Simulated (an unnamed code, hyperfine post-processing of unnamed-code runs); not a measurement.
# Reading the 7Li spectrum of LiMnPO4

Calculated values: DFT, PBEsol+U, plane-wave PAW, default files (PAW set soft_2), collinear spin, scalar-relativistic (unnamed code), contact and point-dipole shifts scaled to 320 K with Θ = 0 K (a pure Curie law); spin-only moments, above the ordering temperature.

```xyz
14
Lattice="0.0000 5.6576 4.7355 2.8821 0.0000 4.7355 2.8821 5.6576 0.0000" Properties=species:S:1:pos:R:3 pbc="T T T"
Mn    1.4411    2.8288    1.7646
Mn    2.8821    5.6576    8.8679
P     2.8821    5.6576    5.8759
P     4.3232    8.4863    8.2437
O     3.8172    6.4906    4.9692
O     2.0441    6.5296    6.8703
O     2.3761    7.6532    2.6015
O     3.4852    1.9567    4.5026
O     3.7201    4.7855    6.8703
O     1.9471    4.8245    4.9692
O     3.3881    3.6619    2.6015
O     2.2791    9.3584    4.5026
Li    4.3232    8.4863    5.3810
Li    2.8821    5.6576    3.0133
```

7Li MAS at 9.4 T (155.6 MHz), 40 kHz, 320 K; contact and dipolar shift alone, no orbital or quadrupolar part; lines under 1.5 % of the strongest are left out. NMR lines, with heights relative to the strongest:

| position (ppm) | intensity |
| --- | --- |
| -1161.8 | 2.9 |
| -904.7 | 12 |
| -647.5 | 47 |
| -390.4 | 100 |
| -133.2 | 67 |
| 123.9 | 44 |
| 381.1 | 21 |
| 638.2 | 38 |
| 895.4 | 33 |
| 1152.5 | 32 |
| 1409.7 | 17 |
| 1666.8 | 7.0 |
| 1923.9 | 2.2 |

**Question.** Which lines are isotropic ones rather than spinning sidebands, and which Li atoms give them?

Sidebands are spaced by 257 ppm (the spinning rate over the resonance of 155.6 MHz). An isotropic line need not be the tallest: it is the area-weighted centre of its own family of sidebands, and the one that stays put when the rate is changed. Isotropic shifts: 124 ppm for atom 13 and the 1 atom equivalent to it (4 Mn through links of 82 to 84° (4) and 99 to 102° (4)), reduced anisotropy 1513 ppm.

The run (unnamed code, SCF and fields at the nuclei, PBEsol+U, spin-polarised, LiMnPO4, 14 atoms, k-mesh 5×5×5, cutoff 420 eV) took 12 s on 4 threads of Intel Xeon 6975P-C (Granite Rapids), shared host.

[Logs are printed without paths, hosts, clocks, repeated set-up lines and the standing remarks that a program may print on its own settings, such as how far it seeks lower states.]

[Hosts, paths, dates, database ids (printed as entryN), source tags and the programs' standing remarks are cut or masked in the printed files.]
